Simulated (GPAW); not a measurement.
Records of electronic-structure calculations.

```json
{"subject": "Quasiparticle gap of MgI2 (P-3m1) in GPAW", "lattice_ang": [[4.14, -0.0, 0.0], [-2.07, 3.5853, 0.0], [0.0, 0.0, 6.88]], "atoms": [["Mg", 0.0, 0.0, 0.0], ["I", 0.3333, 0.6667, 0.25], ["I", 0.6667, 0.3333, 0.75]], "method": "DFT, PBE, plane waves, PAW (and 1 further level or step)", "program": "GPAW 26.7.0", "settings_of_one_run": "cutoff 450 eV, GPAW PAW setups 1.2.1 data release, 3×3×2 k-mesh, nbands 175", "cost": "3 runs, 31 s in all on 4 MPI ranks of Intel Xeon 6975P-C (Granite Rapids), shared host (the runs of this entry)", "notes": "The database entry behind the starting cell has ideal inner coordinates that were not refined. The cell and positions come from the Crystallography Open Database and are kept as given unless a step says otherwise. Limits: no spin-orbit coupling. Only 1 of the mesh’s irreducible points was corrected, so a valley elsewhere could overtake. Bands and cutoff are finite, so the gap is not at the basis limit. The miss can reach some tenths of an eV and take either sign; the mesh is an error of its own. The 3×3×2 mesh is coarse for this cell, which bears on the long-range parts of exchange and screening.", "results": {"pbe_gap": "3.51 eV, indirect", "g0w0_gap_on_the_mesh": "5.23 eV", "g0w0_gap_over_the_zone_rigid_shift": "5.08 eV", "gw_settings": "3×3×2 mesh, 165 bands, screening to 80 eV, Godby-Needs plasmon pole", "known_limits": "not at the basis limit; no spin-orbit coupling; coarse k mesh"}}
```

[Paths, hosts, dates, memory and timing lines, banners, echoed tables and standing remarks are left out of the program output.]

[Logs are printed without paths, hosts, clocks, repeated set-up lines and the standing remarks that a program may print on its own settings, such as how far it seeks lower states.]

[Runs of the session that timed out or met a known fault of the program may be left out.]

[Hosts, paths, dates, database ids (printed as entryN), source tags and the programs' standing remarks are cut or masked in the printed files.]
